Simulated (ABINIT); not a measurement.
**BAs (F-43m): G0W0 with and without spin-orbit coupling**

Wanted: the effect of spin-orbit coupling on the quasiparticle gap of BAs (F-43m).

Program: ABINIT 10.8.3. Level of theory: PBE and many-body steps on it, plane waves. Results are calculated unless marked as measured.

**What was measured.**

- Gap 1.82 eV: indirect optical gap from absorption edge; UV-visible absorption; 300 K; bulk crystal (single crystal grown by chemical vapor transport) (“Basic Physical Properties of Cubic Boron Arsenide”, 2019, arxiv:1911.11281).

- Gap 4.12 eV: direct gap from square of absorption coefficient, average of two samples; spectroscopic ellipsometry; 300 K; bulk crystal (CVT-grown opaque bulk crystals) (“Optical properties of cubic boron arsenide”, 2019, arxiv:1911.04914).

- Gap 2.02 eV: indirect gap from square root of absorption coefficient, average of three samples; transmission and reflection spectroscopy; 300 K; bulk crystal (CVT-grown platelets about 10 um thick) (“Optical properties of cubic boron arsenide”, 2019, arxiv:1911.04914).

## 1. Starting point

It takes space group F-43m (No. 216, cubic). Conventional cell: a = 4.777 Å, b = 4.777 Å, c = 4.777 Å, α = 90.00°, β = 90.00°, γ = 90.00°. B has 4 As at 2.07 Å nearest. As has 4 B at 2.07 Å nearest. Farther neighbours are not listed.

Coordinates:

```cif
data_structure
_symmetry_space_group_name_H-M 'P 1'
_symmetry_Int_Tables_number 1
_cell_length_a 3.3778
_cell_length_b 3.3778
_cell_length_c 3.3778
_cell_angle_alpha 60.000
_cell_angle_beta 60.000
_cell_angle_gamma 60.000
_cell_volume 27.25
loop_
_atom_site_label
_atom_site_type_symbol
_atom_site_fract_x
_atom_site_fract_y
_atom_site_fract_z
_atom_site_occupancy
B1 B 0.00000 0.00000 0.00000 1
As2 As 0.25000 0.25000 0.25000 1
```

The cell and positions come from the Crystallography Open Database and are kept as given unless a step says otherwise.

## 2. Empty states on the mesh, 6×6×6 mesh, 73 bands

This step: ABINIT 10.8.3; DFT, PBE, plane waves, norm-conserving pseudopotentials.

The sums over transitions need many empty states on a uniform mesh; this step solves for them.

run.abi

```
acell 3*1.0 Angstrom
rprim 
  -0.000000000000 2.388500000000 2.388500000000
  2.388500000000 -0.000000000000 2.388500000000
  2.388500000000 2.388500000000 -0.000000000000
ntypat 2
znucl 5 33
natom 2
typat 1 2
xred 
  0.000000000000 0.000000000000 0.000000000000
  0.250000000000 0.250000000000 0.250000000000
pp_dirpath "pseudos"
pseudos "B.upf, As.upf"
ecut 44
ngkpt 6 6 6
nshiftk 1
shiftk 0 0 0
kptopt 1
chksymbreak 0
irdden 1
istwfk *1
nband 73
prtvol 0
optdriver 6
gwr_task "HDIAGO"
paral_kgb 0
occopt 1
indata_prefix "in"
outdata_prefix "out"
tmpdata_prefix "tmp"
```

Launch:

```sh
$ OMP_NUM_THREADS=1 mpirun -n 4 abinit run.abi > log
```

Numbers of over 12 decimals in the logs are rounded to 6 here.

What it wrote:

```text
.Version 10.8.3 of ABINIT. v10.8.2 released Aug 2026.

 Symmetries : space group F-4 3 m (#216); Bravais cF (face-center cubic)
[... echo of the input left out ...]
== DATASET  1 ==================================================================
-   mpi_nproc: 4, omp_nthreads: 1 (-1 if OMP is not activated)

--- !DatasetInfo
iteration_state: {dtset: 1, }
dimensions: {natom: 2, nkpt: 16, mband: 73, nsppol: 1, nspinor: 1, nspden: 1, mpw: 2637, }
cutoff_energies: {ecut:  44.0, pawecutdg:  -1.0, }
[...]
Indirect band gap semiconductor
 Fundamental gap:     1.293 (eV)
   VBM:     7.999 (eV) at k: [ 0.0000E+00,  0.0000E+00,  0.0000E+00]
   CBM:     9.292 (eV) at k: [ 3.3333E-01,  3.3333E-01,  0.0000E+00]
 Direct gap:         3.289 (eV) at k: [ 0.0000E+00,  0.0000E+00,  0.0000E+00]

== END DATASET(S) ==============================================================
================================================================================

 -outvars: echo values of variables after computation  --------
           etotal      0.0000000000E+00
            nband          73
             nkpt          16
          spgroup         216
 [... the other variables as echoed above ...]

 Calculation completed.
```

It took 85 s on 4 MPI ranks of Arm Neoverse N1, shared host; peak memory 1.7 GiB.

This step gave:

```yaml
gap: 1.293 eV
k_of_the_valence_top: 0, 0, 0
k_of_the_conduction_bottom: 0.3333, 0.3333, 0
least_direct_gap: 3.289 eV
k_points_computed: 16
lowest_point_of_the_top_converged_band_above_the_valence_top: 67.7825 eV
```

On this mesh the gap is 1.293 eV.

The density comes from a self-consistent run that is not shown.

## 3. Screening, 6×6×6 mesh, 65 bands, screening to 149.7 eV

The RPA dielectric matrix is built and inverted for each q.

This step: RPA screening on PBE, plane waves, norm-conserving pseudopotentials.

run.abi, as its differences from that of step 2:

```diff
@@ -20,10 +20,11 @@
 chksymbreak 0
-irdden 1
 istwfk *1
-nband 73
-prtvol 0
-optdriver 6
-gwr_task "HDIAGO"
-paral_kgb 0
 occopt 1
+irdwfk 1
+optdriver 3
+nband 65
+ecuteps 5.5
+inclvkb 0
+awtr 1
+symchi 1
 indata_prefix "in"
```

What it wrote:

```text
.Version 10.8.3 of ABINIT. v10.8.2 released Aug 2026.

 Symmetries : space group F-4 3 m (#216); Bravais cF (face-center cubic)
[... echo of the input left out ...]
== DATASET  1 ==================================================================
-   mpi_nproc: 4, omp_nthreads: 1 (-1 if OMP is not activated)

--- !DatasetInfo
iteration_state: {dtset: 1, }
dimensions: {natom: 2, nkpt: 16, mband: 65, nsppol: 1, nspinor: 1, nspden: 1, mpw: 2637, }
cutoff_energies: {ecut:  44.0, pawecutdg:  -1.0, }
electrons: {nelect:   2.60000000E+01, charge:   0.00000000E+00, occopt:   1.00000000E+00, tsmear:   1.00000000E-02, }

 SCREENING: Calculation of the susceptibility and dielectric matrices

 Based on a program developped by R.W. Godby, V. Olevano, G. Onida, and L. Reining.
 Incorporated in ABINIT by V. Olevano, G.-M. Rignanese, and M. Torrent.
.Using double precision arithmetic ; gwpc =  8

[... cell and pseudopotentials left out ...]
--------------------------------------------------------------------------------

 ==== K-mesh for the wavefunctions ====
 Number of points in the irreducible wedge :    16
[... list of points left out ...]
 Together with 24 symmetry operations and time-reversal symmetry
 yields   216 points in the full Brillouin Zone.

 ==== Q-mesh for the screening function ====
 Number of points in the irreducible wedge :    16
[... list of points left out ...]
 Together with 24 symmetry operations and time-reversal symmetry
 yields   216 points in the full Brillouin Zone.

 setmesh: FFT mesh size selected  =    25x   25x   25
          total number of points  =        15625

 vcoul_init : cutoff-mode = AUXILIARY_FUNCTION
 q-points for optical limit:   1
     1)      0.000010    0.000020    0.000030

- screening: taking advantage of time-reversal symmetry
- Maximum band index for partially occupied states nbvw = 13
- Remaining bands to be divided among processors   nbcw = 52
- Number of bands treated by each node ~13

 Number of electrons calculated from density =   26.0000; Expected =   26.0000
 average of density, n =  0.141374
 r_s =    1.1908
 omega_plasma =   36.2695 [eV]

 calculating chi0 at frequencies [eV] :
  1    0.000000E+00    0.000000E+00
  2    0.000000E+00    3.626946E+01

--------------------------------------------------------------------------------
  q-point number  1        q = ( 0.000000, 0.000000, 0.000000) [r.l.u.]
--------------------------------------------------------------------------------
[... chi0 elements left out ...]
 For q-point:  0.000010 0.000020 0.000030
  dielectric constant =  12.7033
  dielectric constant without local fields =  13.9282

  Average fulfillment of the sum rule on Im[epsilon] for q-point    1 :     37.26  [%]
[... wings left out ...]
  q-point number  2        q = ( 0.166667, 0.000000, 0.000000) [r.l.u.]
--------------------------------------------------------------------------------
[... chi0 elements left out ...]
  Average fulfillment of the sum rule on Im[epsilon] for q-point    2 :     45.88  [%]

 [... 14 further q-points ...]
```

It took 1.9 min on 4 MPI ranks; peak memory 0.77 GiB.

Numbers from this step:

- ε∞ with local fields, on this mesh, along the program's q direction: 12.70
- the same without local fields: 13.93
- plasma frequency: 36.27 eV
- plane waves in the screening matrix: 113

Local fields lower ε∞ by 9 %.

## 4. Scalar-relativistic

The self-energy is evaluated for the states that the input lists, and the levels follow from it, in one-shot runs by the linearised quasiparticle equation.

This step: G0W0 on PBE, plane waves, norm-conserving pseudopotentials.

run.abi, as its differences from that of step 3:

```diff
@@ -23,8 +23,17 @@
 irdwfk 1
-optdriver 3
+optdriver 4
 nband 65
+gwcalctyp 0
+ecutsigx 44
+symsigma 1
+nkptgw 2
+kptgw 
+  0.0000000000 0.0000000000 0.0000000000
+  0.3333333333 0.3333333333 0.0000000000
+bdgw 
+  11 16
+  12 15
 ecuteps 5.5
-inclvkb 0
-awtr 1
-symchi 1
+irdscr 1
+ppmodel 1
 indata_prefix "in"
```

What it wrote:

```text
.Version 10.8.3 of ABINIT. v10.8.2 released Aug 2026.

 Symmetries : space group F-4 3 m (#216); Bravais cF (face-center cubic)
[... echo of the input left out ...]
== DATASET  1 ==================================================================
-   mpi_nproc: 4, omp_nthreads: 1 (-1 if OMP is not activated)

--- !DatasetInfo
iteration_state: {dtset: 1, }
dimensions: {natom: 2, nkpt: 16, mband: 65, nsppol: 1, nspinor: 1, nspden: 1, mpw: 2637, }
cutoff_energies: {ecut:  44.0, pawecutdg:  -1.0, }
electrons: {nelect:   2.60000000E+01, charge:   0.00000000E+00, occopt:   1.00000000E+00, tsmear:   1.00000000E-02, }

 SIGMA: Calculation of the GW corrections

 Based on a program developped by R.W. Godby, V. Olevano, G. Onida, and L. Reining.
 Incorporated in ABINIT by V. Olevano, G.-M. Rignanese, and M. Torrent.
.Using double precision arithmetic ; gwpc =  8

[... cell and pseudopotentials left out ...]
--------------------------------------------------------------------------------

 ==== K-mesh for the wavefunctions ====
 Number of points in the irreducible wedge :    16
[... list of points left out ...]
 Together with 24 symmetry operations and time-reversal symmetry
 yields   216 points in the full Brillouin Zone.

 ==== Q-mesh for screening function ====
 Number of points in the irreducible wedge :    16
[... list of points left out ...]
 Together with 24 symmetry operations and time-reversal symmetry
 yields   216 points in the full Brillouin Zone.

 vcoul_init : cutoff-mode = AUXILIARY_FUNCTION
 q-points for optical limit:   1
     1)      0.000010    0.000020    0.000030
 setmesh: FFT mesh size selected  =    40x   40x   40
          total number of points  =        64000

 Number of electrons calculated from density =   26.0000; Expected =   26.0000
 average of density, n =  0.141374
 r_s =    1.1908
 omega_plasma =   36.2695 [eV]

 === KS Band Gaps ===
  >>>> For spin  1
   Minimum direct gap =   3.2894 [eV], located at k-point      :   0.0000  0.0000  0.0000
   Fundamental gap    =   1.2928 [eV], Top of valence bands at :   0.0000  0.0000  0.0000
                                       Bottom of conduction at :   0.3333  0.3333  0.0000
 SIGMA fundamental parameters:
 PLASMON POLE MODEL  1
 number of plane-waves for SigmaX                 2637
 number of plane-waves for SigmaC and W            113
 number of plane-waves for wavefunctions          2637
 number of bands                                    65
 number of independent spin polarizations            1
 number of spinorial components                      1
 number of k-points in IBZ                          16
 number of q-points in IBZ                          16
 number of symmetry operations                      24
 number of k-points in BZ                          216
 number of q-points in BZ                          216
 number of frequencies for dSigma/dE                 9
 frequency step for dSigma/dE [eV]                0.25
 number of omega for Sigma on real axis              0
 max omega for Sigma on real axis  [eV]           0.00
 zcut for avoiding poles [eV]                     0.10

 EPSILON^-1 parameters (SCR file):
 dimension of the eps^-1 matrix on file            113
 dimension of the eps^-1 matrix used               113
 number of plane-waves for wavefunctions          2637
 number of bands                                    65
 number of q-points in IBZ                          16
 number of frequencies                               2
 number of real frequencies                          1
 number of imag frequencies                          1

 matrix elements of self-energy operator (all in [eV])

 Perturbative Calculation

--- !SelfEnergy_ee
iteration_state: {dtset: 1, }
kpoint     : [   0.000,    0.000,    0.000, ]
spin       : 1
KS_gap     :    3.289
QP_gap     :    4.083
Delta_QP_KS:    0.794
data: !SigmaeeData |
     Band     E0 <VxcDFT>   SigX SigC(E0)      Z dSigC/dE  Sig(E)    E-E0       E
       11   7.999 -14.188 -15.543   0.949   0.810  -0.235 -14.517  -0.329   7.670
       12   7.999 -14.188 -15.543   0.949   0.810  -0.235 -14.517  -0.329   7.670
       13   7.999 -14.188 -15.543   0.949   0.810  -0.235 -14.517  -0.329   7.670
       14  11.288 -13.053  -8.369  -4.111   0.812  -0.232 -12.588   0.465  11.753
       15  11.288 -13.053  -8.369  -4.111   0.812  -0.232 -12.588   0.465  11.753
       16  11.288 -13.053  -8.369  -4.111   0.812  -0.232 -12.588   0.465  11.753

--- !SelfEnergy_ee
iteration_state: {dtset: 1, }
kpoint     : [   0.333,    0.333,    0.000, ]
spin       : 1
KS_gap     :    4.744
QP_gap     :    5.500
Delta_QP_KS:    0.756
data: !SigmaeeData |
     Band     E0 <VxcDFT>   SigX SigC(E0)      Z dSigC/dE  Sig(E)    E-E0       E
       12   4.547 -13.197 -16.027   2.109   0.797  -0.255 -13.772  -0.574   3.973
       13   4.547 -13.197 -16.027   2.109   0.797  -0.255 -13.772  -0.574   3.973
       14   9.292 -11.657  -7.564  -3.871   0.819  -0.222 -11.476   0.181   9.473
       15  11.154 -11.166  -6.440  -4.479   0.819  -0.222 -10.964   0.202  11.356

== END DATASET(S) ==============================================================
================================================================================

 -outvars: echo values of variables after computation  --------
           etotal      0.0000000000E+00
            nband          65
             nkpt          16
          spgroup         216
 [... the other variables as echoed above ...]

 Calculation completed.
```

Elapsed: 12 s, on 4 MPI ranks; peak memory 0.67 GiB.

This step gave:

```
G0W0 gap on the points computed              : 1.803 eV
starting gap on the mesh                     : 1.293 eV
k of the valence top                         : 0, 0, 0
k of the conduction bottom                   : 0.3333, 0.3333, 0
Z at the valence top                         : 0.81
Z at the conduction bottom                   : 0.819
least direct G0W0 gap on the computed points : 4.083 eV
```

The gap on the mesh goes from 1.29 eV to 1.80 eV, a correction of +0.51 eV.

## 5. Empty states on the mesh, 6×6×6 mesh, 142 bands

This step: DFT, PBE with spin-orbit coupling, plane waves, norm-conserving pseudopotentials.

run.abi, as its differences from that of step 4:

```diff
@@ -15,2 +15,3 @@
 ecut 44
+nspinor 2
 ngkpt 6 6 6
@@ -20,20 +21,10 @@
 chksymbreak 0
+iscf -2
+irdden 1
 istwfk *1
-occopt 1
-irdwfk 1
-optdriver 4
-nband 65
-gwcalctyp 0
-ecutsigx 44
-symsigma 1
-nkptgw 2
-kptgw 
-  0.0000000000 0.0000000000 0.0000000000
-  0.3333333333 0.3333333333 0.0000000000
-bdgw 
-  11 16
-  12 15
-ecuteps 5.5
-irdscr 1
-ppmodel 1
+nband 142
+nbdbuf 12
+tolwfr 1e-09
+nstep 60
+prtvol 0
 indata_prefix "in"
```

What it wrote:

```text
.Version 10.8.3 of ABINIT. v10.8.2 released Aug 2026.

 Symmetries : space group F-4 3 m (#216); Bravais cF (face-center cubic)
[... echo of the input left out ...]
== DATASET  1 ==================================================================
-   mpi_nproc: 4, omp_nthreads: 1 (-1 if OMP is not activated)

--- !DatasetInfo
iteration_state: {dtset: 1, }
dimensions: {natom: 2, nkpt: 16, mband: 142, nsppol: 1, nspinor: 2, nspden: 1, mpw: 2637, }
cutoff_energies: {ecut:  44.0, pawecutdg:  -1.0, }
[...]
2.72286    2.72286    2.72312    2.72312    2.72322    2.72322    2.78255    2.78255
   2.78631    2.78631    2.78631    2.78631    2.89858    2.89858    3.09947    3.09947
   3.53819    3.53837    3.53894    3.53976    3.54574    3.55131
 prteigrs : prtvol=0 or 1, do not print more k-points.

== END DATASET(S) ==============================================================
================================================================================

 -outvars: echo values of variables after computation  --------
            nband         142
             nkpt          16
          spgroup         216
 [... the other variables as echoed above ...]

 Calculation completed.
```

Wall time 2.9 min (4 MPI ranks); peak memory 0.47 GiB; 11 min of CPU time.

Numbers from this step:

```yaml
gap: 1.226 eV
k_of_the_valence_top: 0, 0, 0
k_of_the_conduction_bottom: 0.3333, 0.3333, 0
least_direct_gap: 3.082 eV
k_points_computed: 16
lowest_point_of_the_top_converged_band_above_the_valence_top: 67.7482 eV
```

On this mesh the gap is 1.226 eV.

The density comes from a self-consistent run that is not shown, made with spin-orbit coupling and fully relativistic files.

## 6. Screening, 6×6×6 mesh, 130 bands, screening to 149.7 eV

This step: RPA screening on PBE with spin-orbit coupling, plane waves, norm-conserving pseudopotentials.

run.abi, as its differences from that of step 5:

```diff
@@ -21,10 +21,11 @@
 chksymbreak 0
-iscf -2
-irdden 1
 istwfk *1
-nband 142
-nbdbuf 12
-tolwfr 1e-09
-nstep 60
-prtvol 0
+occopt 1
+irdwfk 1
+optdriver 3
+nband 130
+ecuteps 5.5
+inclvkb 0
+awtr 1
+symchi 1
 indata_prefix "in"
```

What it wrote:

```text
.Version 10.8.3 of ABINIT. v10.8.2 released Aug 2026.

 Symmetries : space group F-4 3 m (#216); Bravais cF (face-center cubic)
[... echo of the input left out ...]
== DATASET  1 ==================================================================
-   mpi_nproc: 4, omp_nthreads: 1 (-1 if OMP is not activated)

--- !DatasetInfo
iteration_state: {dtset: 1, }
dimensions: {natom: 2, nkpt: 16, mband: 130, nsppol: 1, nspinor: 2, nspden: 1, mpw: 2637, }
cutoff_energies: {ecut:  44.0, pawecutdg:  -1.0, }
electrons: {nelect:   2.60000000E+01, charge:   0.00000000E+00, occopt:   1.00000000E+00, tsmear:   1.00000000E-02, }

 SCREENING: Calculation of the susceptibility and dielectric matrices

 Based on a program developped by R.W. Godby, V. Olevano, G. Onida, and L. Reining.
 Incorporated in ABINIT by V. Olevano, G.-M. Rignanese, and M. Torrent.
.Using double precision arithmetic ; gwpc =  8

[... cell and pseudopotentials left out ...]
--------------------------------------------------------------------------------

 ==== K-mesh for the wavefunctions ====
 Number of points in the irreducible wedge :    16
[... list of points left out ...]
 Together with 24 symmetry operations and time-reversal symmetry
 yields   216 points in the full Brillouin Zone.

 ==== Q-mesh for the screening function ====
 Number of points in the irreducible wedge :    16
[... list of points left out ...]
 Together with 24 symmetry operations and time-reversal symmetry
 yields   216 points in the full Brillouin Zone.

 setmesh: FFT mesh size selected  =    25x   25x   25
          total number of points  =        15625

 vcoul_init : cutoff-mode = AUXILIARY_FUNCTION
 q-points for optical limit:   1
     1)      0.000010    0.000020    0.000030

- screening: taking advantage of time-reversal symmetry
- Maximum band index for partially occupied states nbvw = 26
- Remaining bands to be divided among processors   nbcw = 104
- Number of bands treated by each node ~26

 Number of electrons calculated from density =   26.0000; Expected =   26.0000
 average of density, n =  0.141374
 r_s =    1.1908
 omega_plasma =   36.2695 [eV]

 calculating chi0 at frequencies [eV] :
  1    0.000000E+00    0.000000E+00
  2    0.000000E+00    3.626946E+01

--------------------------------------------------------------------------------
  q-point number  1        q = ( 0.000000, 0.000000, 0.000000) [r.l.u.]
--------------------------------------------------------------------------------
[... chi0 elements left out ...]
 For q-point:  0.000010 0.000020 0.000030
  dielectric constant =  12.7117
  dielectric constant without local fields =  13.9368

  Average fulfillment of the sum rule on Im[epsilon] for q-point    1 :     37.27  [%]
[... wings left out ...]
  q-point number  2        q = ( 0.166667, 0.000000, 0.000000) [r.l.u.]
--------------------------------------------------------------------------------
[... chi0 elements left out ...]
  Average fulfillment of the sum rule on Im[epsilon] for q-point    2 :     46.07  [%]

 [... 14 further q-points ...]
```

Wall time 20 min (4 MPI ranks); peak memory 2.2 GiB.

Numbers from this step:

```
ε∞ with local fields, on this mesh, along the program's q direction : 12.71
the same without local fields                                       : 13.94
plasma frequency                                                    : 36.27 eV
plane waves in the screening matrix                                 : 113
```

(Part 1 of 2 ends here.)

[Paths, hosts, dates, memory and timing lines, banners, echoed tables and standing remarks are left out of the program output.]

[Logs are printed without paths, hosts, clocks, repeated set-up lines and the standing remarks that a program may print on its own settings, such as how far it seeks lower states.]

[Runs of the session that timed out or met a known fault of the program may be left out.]

[Hosts, paths, dates, database ids (printed as entryN), source tags and the programs' standing remarks are cut or masked in the printed files.]

[G0W0 gaps are taken among the corrected bands and points alone; a level outside them can change the order at an edge.]

[Where the unnamed code stands beside ABINIT at settings called matched, ABINIT's density can come from a denser mesh and the files from another edition; pairs whose starting gaps differed by over 0.03 eV were left out, so agreement reads better than it is.]
